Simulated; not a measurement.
# G0W0 on several functionals: CaTiO3 (Perovskite), part 2 of 2

One-shot GW is not self-consistent; how far does the start matter for CaTiO3 (Perovskite)?

G0W0 on several functionals, plane waves, PAW. Known limits of the many-body steps: not at the basis limit; coarse k mesh.

So far. Step 2 (G0W0 on LDA): The gap on the mesh goes from 2.33 eV to 4.04 eV, a correction of +1.71 eV. Between the two edge states, bare exchange in place of the xc potential would open the gap by 12.59 eV, and correlation takes back 10.90 eV.

In doubt: masses and optical values from hybrid runs of this build are listed as unsure (steps 3, 4), which bears on the screening that GW takes from such a start.

## Step 3: G0W0 on HSE06

One-shot GW remembers its start. Another functional's orbitals and levels show by how much.

This step: G0W0 on HSE06, plane waves, PAW.

The input, input.yaml:

```yaml
crystal:
  lattice:
    - [5.44, 0.0, 0.0]
    - [0.0, 7.639, 0.0]
    - [0.0, 0.0, 5.38]
  atoms:
    - { symbol: Ca, position: [0.0356, 0.25, 0.00648] }
    - { symbol: Ca, position: [0.9644, 0.75, 0.99352] }
    - { symbol: Ca, position: [0.4644, 0.75, 0.50648] }
    - { symbol: Ca, position: [0.5356, 0.25, 0.49352] }
    - { symbol: Ti, position: [0.5, 0.0, 0.0] }
    - { symbol: Ti, position: [0.5, 0.5, 0.0] }
    - { symbol: Ti, position: [0.0, 0.0, 0.5] }
    - { symbol: Ti, position: [0.0, 0.5, 0.5] }
    - { symbol: O, position: [0.9839, 0.25, 0.5711] }
    - { symbol: O, position: [0.0161, 0.75, 0.4289] }
    - { symbol: O, position: [0.5161, 0.75, 0.0711] }
    - { symbol: O, position: [0.4839, 0.25, 0.9289] }
    - { symbol: O, position: [0.2888, 0.0373, 0.2897] }
    - { symbol: O, position: [0.7112, 0.5373, 0.7103] }
    - { symbol: O, position: [0.2112, 0.9627, 0.7897] }
    - { symbol: O, position: [0.7888, 0.4627, 0.2103] }
    - { symbol: O, position: [0.7112, 0.9627, 0.7103] }
    - { symbol: O, position: [0.2888, 0.4627, 0.2897] }
    - { symbol: O, position: [0.7888, 0.0373, 0.2103] }
    - { symbol: O, position: [0.2112, 0.5373, 0.7897] }
kpoints:
  mp_grid: { grid: [4, 2, 4] }
hamiltonian:
  xc: hse06
scf:
  occupations: { method: fixed }
gw:
  n_empty_bands: 433
  ecut_chi: 90
  qp_bands: [v4, c4]
  qp_kpoints: band_edges
  screening: { model: contour_deformation }
```

The run is started by

```console
$ dft run input.yaml --threads 8 --pin off --max-ram 55296MiB --backend cuda --events-out ev --progress --plain --runs-dir out --devices 1 --max-vram 24GiB
```

Numbers of over 12 decimals in the logs are rounded to 6 here.

The log of the run:

```text
GPUs: using 1 of 1 available (devices: 1).
[...]
davidson cushion auto → on  (no smearing: the cushion is to keep the highest requested band from converging to the state above it; pin scf.eigensolver.cushion to override)
[...]
GPU FFT provider: cuFFT
GPU libraries: cuBLAS 13.8.2, cuFFT 12.4.0, cuSOLVER 12.3.4
Crystal: 20 atoms, lattice volume = 223.572 Å³
Basis set: ecut = 420 eV, 4351 PW (Γ)
Bands: 100, of which v1, the nominal top of the filled ones, is band 80 counted from 1 (79 counted from 0)
Symmetry: 8 space group operations
[...]
k-points: 18 of 32
[...]
GPU buffer pool allocated for 77760 grid points (all kernels)
[...]
SCF iter   1: F=—  HF=-24108.495568 eV  |F-HF|=—  |Δ(HF+E_count)|=         —  Δρ=1.29e-3  dr2=2.39e-3  ethr=1.77e-3  ⟨swp⟩=11.7  Hψ=8717  notcnv=0
[...]
SCF iter   3: F=-24108.500819 eV  HF=-24108.500694 eV  |F-HF|=1.25e-4  |Δ(HF+E_count)|=   2.85e-5  Δρ=5.35e-4  dr2=4.56e-4  ethr=1.50e-6  ⟨swp⟩=4.0  Hψ=4596  notcnv=0
SCF 1 stopped early in 3 iterations: F = -24108.500819 eV  dr2 = 4.56e-4
[...]
GPU FFT provider: cuFFT
GPU libraries: cuBLAS 13.8.2, cuFFT 12.4.0, cuSOLVER 12.3.4
[...]
GPU buffer pool allocated for 77760 grid points (all kernels)
[...]
Frozen-core exchange: fock
[...]
Internal energy: -24108.187077 eV  (E = F + TS)
E sigma→0 (E₀):  -24108.187077 eV
Fermi energy:    8.030623 eV
[...]
--- Band table (eV; the first three rows and the last of 18) ---
  k-point 0: bands = [... 76 lower, 7.9410, 7.9499, 7.9995, 8.0306, 11.9444, 11.9687, 12.0523, 12.2142, ... 6 higher]
  k-point 1: bands = [... 76 lower, 7.8254, 7.8791, 7.8842, 7.9175, 12.2843, 12.3055, 12.5098, 12.6363, ... 6 higher]
  k-point 2: bands = [... 76 lower, 7.5797, 7.5797, 7.7502, 7.7502, 12.9672, 12.9672, 12.9816, 12.9816, ... 6 higher]
  k-point 17: bands = [... 76 lower, 7.6760, 7.6760, 7.6760, 7.6760, 12.9902, 12.9902, 12.9902, 12.9902, ... 6 higher]
  guard bands above this table: 10 of the run's 100 bands. The solve was not asked for them (output.publish_guard_bands: true or output.eigenvalues: true publishes all)
[...]
0    77      7.9410   -26.2484     4.2939   -22.4029  0.7749     8.3872     8.3894  root
     0    78      7.9499   -26.0323     4.5382   -21.9163  0.7658     8.3698     8.3720  root
     0    79      7.9995   -26.3085     4.3113   -22.4449  0.7746     8.4449     8.4471  root
     0    80      8.0306   -26.3185     4.2879   -22.4870  0.7753     8.4849     8.4872  root
     0    81     11.9444   -12.4618    -5.8083   -19.1784  0.7783    12.8627    12.8526  root
     0    82     11.9687   -12.2243    -5.9066   -19.0393  0.7790    12.8873    12.8771  root
     0    83     12.0523   -12.3891    -5.8921   -19.1883  0.7773    12.9697    12.9594  root
     0    84     12.2142   -12.5321    -6.1095   -19.5565  0.7724    13.1401    13.1291  root
[...]
17    81     12.9902   -13.5362    -5.9919   -20.4799  0.7614    13.9551    13.9419  root
    17    82     12.9902   -13.5362    -5.9919   -20.4799  0.7614    13.9551    13.9419  root
    17    83     12.9902   -13.5362    -5.9919   -20.4799  0.7614    13.9551    13.9419  root
    17    84     12.9902   -13.5362    -5.9919   -20.4799  0.7614    13.9551    13.9419  root
[key lines of the parts left out:]
Free energy (F): -24108.187077 eV
```

The job ended after 73 s (1 × NVIDIA H100 80GB HBM3 with 8 threads of AMD EPYC 7R13 (Zen 3), shared host; peak memory 3.8 GiB).

Numbers from this step:

```yaml
bands_summed: 513
rpa_eps_infinity_on_this_mesh_eigenvalues: 4.405, 4.432, 4.512
plane_waves_in_the_screening_matrix: 427
q_points_in_the_mesh: 32
g0w0_gap_on_the_mesh: 4.365 eV
k_of_the_valence_top: 0, 0, 0
k_of_the_conduction_bottom: 0, 0, 0
starting_gap_on_the_mesh: 3.914 eV
z_at_the_valence_top: 0.7753
z_at_the_conduction_bottom: 0.7783
least_direct_g0w0_gap_on_the_computed_points: 4.365 eV
```

Against the run with 4×2×4 mesh, 433 empty bands, screening to 90 eV on LDA, the gap moves by +0.33 eV, while the start moved by +1.58 eV.

## Step 4: G0W0 on PBE0

This step: G0W0 on PBE0, plane waves, PAW.

input.yaml: that of step 3 with these lines changed.

```diff
@@ -29,3 +29,3 @@
 hamiltonian:
-  xc: hse06
+  xc: pbe0
 scf:
```

The log of the run:

```text
GPUs: using 1 of 1 available (devices: 1).
[...]
GPU FFT provider: cuFFT
GPU libraries: cuBLAS 13.8.2, cuFFT 12.4.0, cuSOLVER 12.3.4
Crystal: 20 atoms, lattice volume = 223.572 Å³
Basis set: ecut = 420 eV, 4351 PW (Γ)
Bands: 100, of which v1, the nominal top of the filled ones, is band 80 counted from 1 (79 counted from 0)
Symmetry: 8 space group operations
[...]
k-points: 18 of 32
[...]
0    83     12.4068   -12.3692    -5.7350   -18.7978  0.7903    13.1053    13.1003  root
     0    84     12.5712   -12.5171    -5.9433   -19.1653  0.7858    13.2817    13.2762  root
[...]
17    81     13.3612   -13.5135    -5.8228   -20.0747  0.7758    14.1060    14.0995  root
    17    82     13.3612   -13.5135    -5.8228   -20.0747  0.7758    14.1060    14.0995  root
    17    83     13.3612   -13.5135    -5.8228   -20.0747  0.7758    14.1060    14.0995  root
    17    84     13.3612   -13.5135    -5.8228   -20.0747  0.7758    14.1060    14.0995  root
[key lines of the parts left out:]
Free energy (F): -24111.209049 eV
Fermi energy:    7.651472 eV
```

Run time: 74 s. Hardware: 1 × NVIDIA H100 80GB HBM3 with 8 threads; peak memory 3.8 GiB; 2.9 min of CPU time.

This step gave:

```
bands summed                                 : 513
RPA ε∞ on this mesh (eigenvalues)            : 4.105, 4.124, 4.188
plane waves in the screening matrix          : 427
G0W0 gap on the mesh                         : 4.629 eV
k of the valence top                         : 0, 0, 0
k of the conduction bottom                   : 0, 0, 0
starting gap on the mesh                     : 4.646 eV
least direct G0W0 gap on the computed points : 4.629 eV
```

Against the run with 4×2×4 mesh, 433 empty bands, screening to 90 eV on HSE06, the gap moves by +0.26 eV, while the start moved by +0.73 eV.

## Step 5: The starts together

All on the 4×2×4 mesh with 433 empty bands and screening to 90 eV. Times are wall times on 1 × NVIDIA H100 80GB HBM3 with 8 threads of AMD EPYC 7R13 (Zen 3), shared host, good to a factor of about two.

| start | starting gap (eV) | shift (eV) | G0W0 gap (eV) | RPA ε∞ (harmonic mean) | Z (valence, conduction) | time |
| --- | --- | --- | --- | --- | --- | --- |
| LDA | 2.33 | +1.71 | 4.04 | 6.41 | 0.73, 0.74 | 20 s |
| HSE06 | 3.91 | +0.45 | 4.37 | 4.45 | 0.78, 0.78 | 73 s |
| PBE0 | 4.65 | −0.02 | 4.63 | 4.14 | 0.79, 0.79 | 74 s |

How the two edges are built up, in eV (the quasiparticle level is the starting level plus Σx plus Σc less Vxc):

| run | edge | start | Σx | Σc | Vxc | Z | QP |
| --- | --- | --- | --- | --- | --- | --- | --- |
| LDA | valence top | 8.67 | -26.20 | 4.62 | -21.57 | 0.73 | 8.66 |
| LDA | conduction bottom | 11.01 | -13.23 | -6.28 | -21.20 | 0.74 | 12.70 |
| HSE06 | valence top | 8.03 | -26.32 | 4.29 | -22.49 | 0.78 | 8.49 |
| HSE06 | conduction bottom | 11.94 | -12.46 | -5.81 | -19.18 | 0.78 | 12.85 |
| PBE0 | valence top | 7.65 | -26.33 | 4.16 | -22.88 | 0.79 | 8.36 |
| PBE0 | conduction bottom | 12.30 | -12.44 | -5.66 | -18.79 | 0.79 | 12.99 |

For a hybrid start, Vxc holds its share of exact exchange.

## Step 6: Summary of results

| Property | Result |
| --- | --- |
| G0W0@LDA | 4.04 eV (start 2.33 eV) |
| G0W0@HSE06 | 4.37 eV (start 3.91 eV) |
| G0W0@PBE0 | 4.63 eV (start 4.65 eV) |
| known limits | not at the basis limit; coarse k mesh |

**Reading.** The starting gaps span 2.31 eV and the G0W0 gaps 0.59 eV. Between LDA and PBE0, 0.59 eV of the 2.31 eV survives, 26 %. PBE0 screens less than LDA (ε∞ 4.14 against 6.41). Of the 0.59 eV by which its G0W0 gap is higher, the correlation part gives +1.08 eV, and exchange with the one-particle terms, which follow the orbitals, −0.49 eV. The smallest correction, −0.02 eV, is on PBE0, the start nearest to reproducing itself. Bands and cutoff are finite, so the gap is not at the basis limit. The miss can reach some tenths of an eV and take either sign; the mesh is an error of its own. The 4×2×4 mesh is coarse for this cell (its supercell is 15 Å along the shortest edge). The RPA ε∞ on it, from the LDA start, is 6.29, 6.40 and 6.55; such meshes misread the long-range screening, most where the gap is narrow. The program warns that the mesh is coarse for exact exchange, which bears on the hybrid start's gap.

[Paths, hosts, dates, memory and timing lines, banners, echoed tables and standing remarks are left out of the program output.]

[Logs are printed without paths, hosts, clocks, repeated set-up lines and the standing remarks that a program may print on its own settings, such as how far it seeks lower states.]

[Runs of the session that timed out or met a known fault of the program may be left out.]

[Cells called generated may have been cut or substituted from an entry of the Crystallography Open Database or the Materials Project.]

[Hosts, paths, dates, database ids (printed as entryN), source tags and the programs' standing remarks are cut or masked in the printed files.]
